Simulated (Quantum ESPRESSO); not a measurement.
```
! title: LiCl (Fm-3m): phonons by linear response
! method: DFT LDA, scalar-relativistic, plane waves, PseudoDojo norm-conserving pseudopotentials
! program: Quantum ESPRESSO 7.5
! settings of one run: cutoff 81 Ry, 8×8×8 k-mesh, fixed occupations, response threshold 1.00e-18, field response on, 4×4×4 q-mesh
! notes: The database entry behind the starting cell differs from later determinations by our own check (0.1 to 0.3 % short, probably kX units). These are harmonic frequencies at zero temperature: anharmonic shifts and linewidths and thermal expansion are left out.
! space group after relaxation: Fm-3m
! volume per atom: 15.3 Å³
! gap on the k-mesh: 6.49 eV
! highest optical zone-centre mode (no LO-TO term): 228.6 cm⁻¹
! highest mode moved by the LO-TO term: 412.9 cm⁻¹
! mean high-frequency dielectric constant: 3.19
! largest Born charge in size (third of the trace): 1.17 e
! mean static dielectric constant: 10.4
! q mesh: 4×4×4
! lowest mode on the q mesh (acoustic ones at the zone centre apart): 89.6 cm⁻¹
! zero-point energy per atom: 39.3 meV
! heat capacity at 300 K: 22.7 J/(mol atoms K)
! vibrational entropy at 300 K: 27.6 J/(mol atoms K)
! imaginary modes on the q mesh: none
CELL_PARAMETERS angstrom
-2.48221 0.00000 2.48221
0.00000 2.48221 2.48221
-2.48221 2.48221 0.00000
ATOMIC_POSITIONS crystal
Li 0.00000 0.00000 0.00000
Cl 0.50000 0.50000 0.50000
```

Wall times in the study that this comes from, which may hold more runs than are used here (LDA, LiCl, 2 atoms), on shared hosts:

| program | run | k-mesh | cutoff | q-mesh | hardware | runs | wall time |
| --- | --- | --- | --- | --- | --- | --- | --- |
| Quantum ESPRESSO's pw.x | SCF | 6×6×6 | 81 Ry | – | 4 MPI ranks of Arm Neoverse V2 | 1 | 1.8 s |
| Quantum ESPRESSO's pw.x | cell relaxation | 8×8×8 | 97 Ry | – | 4 MPI ranks of Arm Neoverse V2 | 1 | 22 s |
| Quantum ESPRESSO's pw.x | SCF | 8×8×8 | 81 Ry | – | 4 MPI ranks of Arm Neoverse V2 | 3 | 2.9 to 3.1 s each |
| Quantum ESPRESSO's ph.x | phonons by linear response | 8×8×8 | 81 Ry | 4×4×4 | 4 MPI ranks of Arm Neoverse V2 | 1 | 13 min |
| Quantum ESPRESSO's q2r.x | real-space force constants | 8×8×8 | 81 Ry | 4×4×4 | 1 thread of Arm Neoverse V2 | 1 | 0.49 s |
| Quantum ESPRESSO's matdyn.x | phonon dispersion | 8×8×8 | 81 Ry | 4×4×4 | 1 thread of Arm Neoverse V2 | 3 | 0.49 to 0.5 s each |
| Quantum ESPRESSO's matdyn.x | phonon density of states | 8×8×8 | 81 Ry | 4×4×4 | 1 thread of Arm Neoverse V2 | 1 | 3.7 s |
| Quantum ESPRESSO's dynmat.x | zone-centre modes, IR and Raman | 8×8×8 | 81 Ry | – | 1 thread of Arm Neoverse V2 | 3 | 0.47 s each |
| Quantum ESPRESSO's dynmat.x | zone-centre modes, IR and Raman (altered settings) | 8×8×8 | 81 Ry | – | 1 thread of Arm Neoverse V2 | 1 | 0.47 s |
| Quantum ESPRESSO's ph.x | phonons by linear response | 8×8×8 | 81 Ry | – | 4 MPI ranks of Arm Neoverse V2 | 2 | 36 to 37 s each |

Each time is that of one step. Some steps read the files of earlier runs, which need not all be listed here.

[Host names and launcher messages were left out of these logs when they were recorded.]

[Logs are printed without paths, hosts, clocks, repeated set-up lines and the standing remarks that a program may print on its own settings, such as how far it seeks lower states.]

[Hosts, paths, dates, database ids (printed as entryN), source tags and the programs' standing remarks are cut or masked in the printed files.]
